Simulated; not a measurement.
## CaO (Lime, Fm-3m): vibrational entropy S against temperature, fitted and tested on a withheld row

System: CaO (Lime, Fm-3m), 1 Ca and 1 O in the cell. Cell as run: a = 3.329, b = 3.329, c = 3.329 Å, angles 60.0, 60.0, 60.0°, 2 atoms. From the study “CaO (Lime, Fm-3m): from the cell to its phonons”.

Method: DFT LDA, scalar-relativistic, plane waves, PAW; PAW set soft_1. Settings shared by all rows: cutoff 420 eV, 8×8×8 k-mesh, 4×4×4 q-mesh, fixed occupations, PAW set soft 1. Without the field, the optical modes at Γ form one degenerate level at 291 cm⁻¹. With the macroscopic field of the longitudinal modes the top of the zone-centre spectrum lies at 569 cm⁻¹, against 291 cm⁻¹ without it. These are harmonic frequencies at zero temperature: anharmonic shifts, linewidths and thermal expansion are left out.

Harmonic thermodynamic functions per atom, from the density of states. Interpolated from a 4×4×4 q mesh.

The table, with one value held back:

| temperature (K) | vibrational entropy S (J/mol-atom/K) |
| --- | --- |
| 0 | 0.00 |
| 50 | 0.39 |
| 100 | 3.10 |
| 200 | 11.71 |
| 300 | 19.45 |
| 400 | ? |
| 500 | 30.81 |
| 600 | 35.11 |
| 700 | 38.80 |
| 800 | 42.03 |
| 900 | 44.90 |
| 1000 | 47.48 |

**Question.** Fit the rows given and predict the vibrational entropy S at temperature = 400 K.

**Law.** At high temperature the harmonic entropy is S = 3R [ln(T/θ₀) + 1] + b/T², with kθ₀ the geometric mean of ħω, so S − 3R ln T is a straight line in 1/T² (3R = 24.943 J/(mol K), T in K). Only rows from 300 K up are used. In symbols, S − 3R ln T = c0 + c1 (10⁴/T²), with vibrational entropy S in J/mol-atom/K.

**Fit.** Least squares on 7 rows: the means are 0.0338953 for 10⁴/T² and -124.341 for S − 3R ln T; the sums about the means are Sxx = 0.00758787 and Sxy = 0.149953. So c1 = Sxy/Sxx = 19.7622 and c0 = -124.341 − c1 × 0.0338953 = -125.011.

| temperature (K) | 10⁴/T² | S − 3R ln T | computed | fit | computed − fit |
| --- | --- | --- | --- | --- | --- |
| 300 | 0.11111 | -122.8217 | 19.45 | 19.457 | -0.007 |
| 500 | 0.04 | -124.2035 | 30.81 | 30.793 | 0.017 |
| 600 | 0.027778 | -124.4512 | 35.11 | 35.099 | 0.011 |
| 700 | 0.020408 | -124.6062 | 38.80 | 38.799 | 0.001 |
| 800 | 0.015625 | -124.7069 | 42.03 | 42.035 | -0.005 |
| 900 | 0.012346 | -124.7749 | 44.90 | 44.908 | -0.008 |
| 1000 | 0.01 | -124.8229 | 47.48 | 47.490 | -0.010 |

The intercept is 3R (1 − ln θ₀), so θ₀ = exp(1 − c0/3R) = 408 K, or 284 cm⁻¹.

**Prediction.** At temperature = 400 K, 10⁴/T² = 0.0625, the fit gives S − 3R ln T = -123.7759, so the law predicts 25.672 J/mol-atom/K. The computed value is 25.69 J/mol-atom/K, 0.018 above the prediction (0.1 % of it). The row lies between fitted rows, so this is an interpolation.

The run (DFPT phonons, LDA, CaO, 2 atoms, k-mesh 8×8×8, cutoff 420 eV, q-mesh 4×4×4) took 24 s on 4 threads of Intel Xeon Platinum 8488C (Sapphire Rapids), shared host.

[Hosts, paths, dates, database ids (printed as entryN), source tags and the programs' standing remarks are cut or masked in the printed files.]
